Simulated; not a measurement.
# hypothetical CoBRu3: which magnetic order is lowest

Wanted: the moments of hypothetical CoBRu3 and the energy of each order that was tried.

Method: LDA; plane-wave spin-polarised DFT, collinear, default PAW files, relaxation of atoms and cell.

Most raw output is cut from this account.

In doubt: warnings of the run leave room for a lower electronic state (step 5), so energies may not be the lowest and differences between runs may mislead; couplings from runs with rigid moments are approximate, which bears on exchange couplings and what follows from them.

## 1. Set-up

The structure is cubic, space group Pm-3m (No. 221). Conventional cell: a = 3.990 Å, b = 3.990 Å, c = 3.990 Å, α = 90.00°, β = 90.00°, γ = 90.00°. Nearest to Ru lie 2 B at 1.99 Å and 8 Ru at 2.82 Å and 4 Co at 2.82 Å. Nearest to Co lie 12 Ru at 2.82 Å. B has 6 Ru at 1.99 Å nearest. invented: Fe3RhN (Pm-3m) with Co for Rh, B for N, Ru for Fe. Farther neighbours are not listed.

## 2. A first, coarse relaxation

Cell and atoms are relaxed together, until forces and stress fall under their thresholds.

Contents of input.yaml:

```yaml
crystal:
  lattice:
    - [3.989569, 0.0, 0.0]
    - [0.0, 3.989569, 0.0]
    - [0.0, 0.0, 3.989569]
  atoms:
    - { symbol: Ru, position: [0.0, 0.5, 0.5] }
    - { symbol: Ru, position: [0.5, 0.5, 0.0] }
    - { symbol: Ru, position: [0.5, 0.0, 0.5] }
    - { symbol: Co, position: [0.0, 0.0, 0.0], spin: 2.0 }
    - { symbol: B, position: [0.5, 0.5, 0.5] }
magnetization:
  spin_polarized: true
kpoints:
  mp_grid: { grid: [6, 6, 6] }
hamiltonian:
  xc: lda
scf:
  occupations: { method: fermi_dirac, width: 0.15 }
  lower_state_search: "off"
relax:
  adjacent_minimum: "off"
  f_tol: 0.05
  max_steps: 40
  cell: { stress_tol: 0.5 }
```

The run is started by

```
$ dft run input.yaml --threads 2 --pin off --max-ram 5120MiB --backend cpu --events-out ev --progress --plain --runs-dir out
```

It took 14 s on 2 threads of Arm Neoverse V2, shared host; peak memory 0.39 GiB.

Relaxation path:

```
step  energy less that of the first step (eV)  largest force component (eV/Å)  pressure (GPa)  volume (Å³)
   1                                   0.0000                          0.0000          -10.22        63.50
   2                                  -0.0925                          0.0000            1.02        60.50
   3                                  -0.0931                          0.0000           -0.07        60.76
  4*                                  -0.0916                          0.0000           -0.11        60.76
```

Relaxation steps marked * repeat the geometry before them on a plane-wave basis chosen anew for their cell, so energy and pressure can jump there.

The run keeps the 48 symmetry operations that it works with, so distortions that break them were not tested.

| conventional cell, symmetrised | before | after | change |
| --- | --- | --- | --- |
| a (Å) | 3.990 | 3.931 | -1.5 % |
| b (Å) | 3.990 | 3.931 | -1.5 % |
| c (Å) | 3.990 | 3.931 | -1.5 % |
| volume (Å³/atom) | 12.70 | 12.15 | -4.3 % |

Final coordinates:

```cif
data_structure
_symmetry_space_group_name_H-M 'P 1'
_symmetry_Int_Tables_number 1
_cell_length_a 3.9314
_cell_length_b 3.9314
_cell_length_c 3.9314
_cell_angle_alpha 90.000
_cell_angle_beta 90.000
_cell_angle_gamma 90.000
_cell_volume 60.76
loop_
_atom_site_label
_atom_site_type_symbol
_atom_site_fract_x
_atom_site_fract_y
_atom_site_fract_z
_atom_site_occupancy
Ru1 Ru 0.00000 0.50000 0.50000 1
Ru2 Ru 0.50000 0.50000 0.00000 1
Ru3 Ru 0.50000 0.00000 0.50000 1
Co4 Co 0.00000 0.00000 0.00000 1
B5 B 0.50000 0.50000 0.50000 1
```

The relaxation ends with a pressure of -0.11 GPa.

## 3. Relaxation

This relaxation starts from the cell in which the run before ended, with a plane-wave basis chosen for that cell.

input.yaml, the sections that differ from step 2:

```yaml
crystal:
  lattice:
    - [3.93137575, 0.0, 0.0]
    - [0.0, 3.93137575, 0.0]
    - [0.0, 0.0, 3.93137575]
  atoms:
    - { symbol: Ru, position: [0.0, 0.5, 0.5] }
    - { symbol: Ru, position: [0.5, 0.5, 0.0] }
    - { symbol: Ru, position: [0.5, 0.0, 0.5] }
    - { symbol: Co, position: [0.0, 0.0, 0.0], spin: 2.0 }
    - { symbol: B, position: [0.5, 0.5, 0.5] }
kpoints:
  mp_grid: { grid: [8, 8, 8] }
relax:
  adjacent_minimum: "off"
  f_tol: 0.01
  max_steps: 60
  cell: {}
# magnetization, hamiltonian, scf: as in step 2
```

Run time: 18 s. Hardware: 2 threads; peak memory 0.43 GiB; 35 s of CPU time.

Little changed from the start: no atom moved by 0.005 Å and no cell edge by 0.1 %.

## 4. Start 1: ferro +

A self-consistent run from these starting moments shows which magnetic state they lead to.

All moments start parallel, the simplest order.

Contents of input.yaml:

```yaml
crystal:
  lattice:
    - [3.93083773, 0.0, 0.0]
    - [0.0, 3.93083773, 0.0]
    - [0.0, 0.0, 3.93083773]
  atoms:
    - { symbol: Ru, position: [0.0, 0.5, 0.5] }
    - { symbol: Ru, position: [0.5, 0.5, 0.0] }
    - { symbol: Ru, position: [0.5, 0.0, 0.5] }
    - { symbol: Co, position: [0.0, 0.0, 0.0], spin: 2.0 }
    - { symbol: B, position: [0.5, 0.5, 0.5] }
magnetization:
  spin_polarized: true
kpoints:
  mp_grid: { grid: [8, 8, 8] }
hamiltonian:
  xc: lda
scf:
  occupations: { method: fermi_dirac, width: 0.15 }
checkpoint:
  write: ground.run
  compress: false
  write_wavefunctions: false
  write_every: 100000
```

Run time: 7.6 s. Hardware: 2 threads; peak memory 0.44 GiB.

Site moment by atom:

| atom | site moment (μB) |
| --- | --- |
| Ru1 | 0.06 |
| Ru2 | 0.06 |
| Ru3 | 0.06 |
| Co4 | 1.29 |
| B5 | 0.01 |

The run ends ferromagnetic, with moments up to 1.29 μB.

## 5. Start 2: antiferro q=(1/2,1/2,1/2) +−

Wavevectors q are in fractions of the reciprocal vectors of the first cell as typed.

Now an order with opposed moments, at the same cutoff and smearing.

The cell is doubled to 10 atoms to hold this order.

input.yaml, the sections that differ from step 4:

```yaml
crystal:
  lattice:
    - [7.86167546, 0.0, 0.0]
    - [3.93083773, 3.93083773, 0.0]
    - [3.93083773, 0.0, 3.93083773]
  atoms:
    - { symbol: Ru, position: [0.5, 0.5, 0.5] }
    - { symbol: Ru, position: [0.0, 0.5, 0.5] }
    - { symbol: Ru, position: [0.0, 0.5, 0.0] }
    - { symbol: Ru, position: [0.5, 0.5, 0.0] }
    - { symbol: Ru, position: [0.0, 0.0, 0.5] }
    - { symbol: Ru, position: [0.5, 0.0, 0.5] }
    - { symbol: Co, position: [0.0, 0.0, 0.0], spin: 2.0 }
    - { symbol: Co, position: [0.5, 0.0, 0.0], spin: -2.0 }
    - { symbol: B, position: [0.75, 0.5, 0.5] }
    - { symbol: B, position: [0.25, 0.5, 0.5] }
kpoints:
  mp_grid: { grid: [4, 8, 8] }
# magnetization, hamiltonian, scf, checkpoint: as in step 4
```

It took 17 s on 2 threads; peak memory 0.63 GiB; 33 s of CPU time.

Site moment by atom:

```
atom  site moment (μB)
 Ru1              0.00
 Ru2              0.00
 Ru3              0.00
 Ru4              0.00
 Ru5              0.00
 Ru6              0.00
 Co7              1.15
 Co8             -1.15
  B9              0.00
 B10              0.00
```

The run ends antiferromagnetic, with moments up to 1.15 μB, 2.50 meV an atom above the first run in free energy.

## 6. Run 3 (antiferro q=(0,1/2,1/2) +−)

The density is converged from the given moments; the state reached depends on that start.

This order needs a doubled cell of 10 atoms.

This run holds the same structure in another cell (a 7.862 → 3.931 Å, b 5.559 → 7.862 Å, α 60.0 → 45.0°, β 45.0 → 90.0°, γ 45.0 → 90.0°).

input.yaml, the sections that differ from step 5:

```yaml
crystal:
  lattice:
    - [3.93083773, 0.0, 0.0]
    - [0.0, 7.86167546, 0.0]
    - [0.0, 3.93083773, 3.93083773]
  atoms:
    - { symbol: Ru, position: [0.0, 0.0, 0.5] }
    - { symbol: Ru, position: [0.0, 0.5, 0.5] }
    - { symbol: Ru, position: [0.5, 0.25, 0.0] }
    - { symbol: Ru, position: [0.5, 0.75, 0.0] }
    - { symbol: Ru, position: [0.5, 0.75, 0.5] }
    - { symbol: Ru, position: [0.5, 0.25, 0.5] }
    - { symbol: Co, position: [0.0, 0.0, 0.0], spin: 2.0 }
    - { symbol: Co, position: [0.0, 0.5, 0.0], spin: -2.0 }
    - { symbol: B, position: [0.5, 0.0, 0.5] }
    - { symbol: B, position: [0.5, 0.5, 0.5] }
kpoints:
  mp_grid: { grid: [8, 4, 8] }
# magnetization, hamiltonian, scf, checkpoint: as in step 5
```

It took 33 s on 2 threads; peak memory 0.85 GiB.

Site moment by atom:

```
atom  site moment (μB)
 Ru1              0.00
 Ru2              0.00
 Ru3              0.00
 Ru4              0.00
 Ru5              0.00
 Ru6              0.00
 Co7              1.63
 Co8             -1.63
  B9              0.00
 B10              0.00
```

The run ends antiferromagnetic, with moments up to 1.63 μB, 11.4 meV an atom below the first run in free energy.

## 7. Order 4, typed as antiferro q=(0,0,1/2) +−

This order needs a doubled cell of 10 atoms.

This run holds the same structure in another cell (b 7.862 → 3.931 Å, c 5.559 → 7.862 Å, α 45.0 → 90.0°).

input.yaml, the sections that differ from step 6:

```yaml
crystal:
  lattice:
    - [3.93083773, 0.0, 0.0]
    - [0.0, 3.93083773, 0.0]
    - [0.0, 0.0, 7.86167546]
  atoms:
    - { symbol: Ru, position: [0.0, 0.5, 0.25] }
    - { symbol: Ru, position: [0.0, 0.5, 0.75] }
    - { symbol: Ru, position: [0.5, 0.5, 0.0] }
    - { symbol: Ru, position: [0.5, 0.5, 0.5] }
    - { symbol: Ru, position: [0.5, 0.0, 0.25] }
    - { symbol: Ru, position: [0.5, 0.0, 0.75] }
    - { symbol: Co, position: [0.0, 0.0, 0.0], spin: 2.0 }
    - { symbol: Co, position: [0.0, 0.0, 0.5], spin: -2.0 }
    - { symbol: B, position: [0.5, 0.5, 0.25] }
    - { symbol: B, position: [0.5, 0.5, 0.75] }
kpoints:
  mp_grid: { grid: [8, 8, 4] }
# magnetization, hamiltonian, scf, checkpoint: as in step 6
```

Run time: 34 s. Hardware: 2 threads; peak memory 0.83 GiB.

The run ends antiferromagnetic, with moments up to 1.60 μB, 9.82 meV an atom below the first run in free energy.

## 8. Ranking

Lowest of the starts tried; no proof of the ground state. Ranking, by row:

| typed order | final state | order kept | energy over the lowest (meV an atom) | energy (meV a magnetic atom) | largest moment (μB) | net moment (μB a cell) | atoms |
| --- | --- | --- | --- | --- | --- | --- | --- |
| antiferro q=(0,1/2,1/2) +- | antiferromagnetic | yes | 0 | 0 | 1.633 | 0 | 10 |
| antiferro q=(0,0,1/2) +- | antiferromagnetic | yes | 1.591 | 7.957 | 1.598 | 0 | 10 |
| ferro + | ferromagnetic | yes | 11.41 | 57.05 | 1.294 | 1.482 | 5 |
| antiferro q=(1/2,1/2,1/2) +- | antiferromagnetic | yes | 13.91 | 69.56 | 1.149 | 0 | 10 |

## 9. Against a Heisenberg model

Couplings from a run on the lowest state (rigid moments), for some of the shells:

```csv
pair,distance (Å),mean J (meV),range within the shell (meV)
Co–Co,3.93,0.558,0.24
Co–Co,5.56,-3.81,0.23
Co–Co,6.81,0.562,0
Co–Co,7.86,-0.00901,0.030
Co–Co,8.79,-0.155,0.038
Co–Co,9.63,-0.115,0.036
```

With E = −Σ J e·e over ordered pairs, summed pair by pair out to 11.12 Å, the orders cost (meV a magnetic atom):

```csv
typed order,self-consistent,from the couplings
"antiferro q=(0,1/2,1/2) +-",0.0,0.0
"antiferro q=(0,0,1/2) +-",8.0,8.1
ferro +,57.0,64.5
"antiferro q=(1/2,1/2,1/2) +-",69.6,72.7
```

## 10. Summary of results

| Item | Value |
| --- | --- |
| lowest state found | antiferromagnetic (typed antiferro q=(0,1/2,1/2) +−) |
| largest site moment in that state | 1.63 μB |
| net moment a cell in that state | 0 μB |
| next state | antiferromagnetic, 7.96 meV a magnetic atom higher |

In words: Of the runs that finished, the antiferromagnetic state from the start «antiferro q=(0,1/2,1/2) +−» lies lowest, with moments up to 1.63 μB, 8.0 meV a magnetic atom below the next, another antiferromagnetic state. A coupling run on the lowest state with moments reads a negative rotation (-2.2 meV a cell at q = (-0.50, 0.00, -0.50) of its cell, a point of a coarse mesh), so another order, collinear or not, may lie lower; for orders in the ranking the self-consistent energies outweigh this reading. The couplings rank the orders as the self-consistent runs do; the largest miss is 7.42 meV, on an order at 57.0 meV. These are free energies at a smearing of 0.15 eV. Over both relaxations the volume changed by -4.4 %. The shortest Co–Co distance went from 3.99 to 3.93 Å.

Caveats: Only free energies at a smearing of 0.15 eV are compared; with states at the Fermi level the differences shift at zero width. Only the starts of this study were tried, which is no proof of the ground state: further patterns and wavevectors are not in the ranking. The compound is invented; its stability against other structures was not tested.

[Logs and program files are shortened in this print: banners, set-up blocks, solver, clock and traceback lines can be left out without a mark of their own.]

[Logs are printed without paths, hosts, clocks, repeated set-up lines and the standing remarks that a program may print on its own settings, such as how far it seeks lower states.]

[Hosts, paths, dates, database ids (printed as entryN), source tags and the programs' standing remarks are cut or masked in the printed files.]

[Where a cell is said to come from a database of computed structures, the database is the Materials Project.]
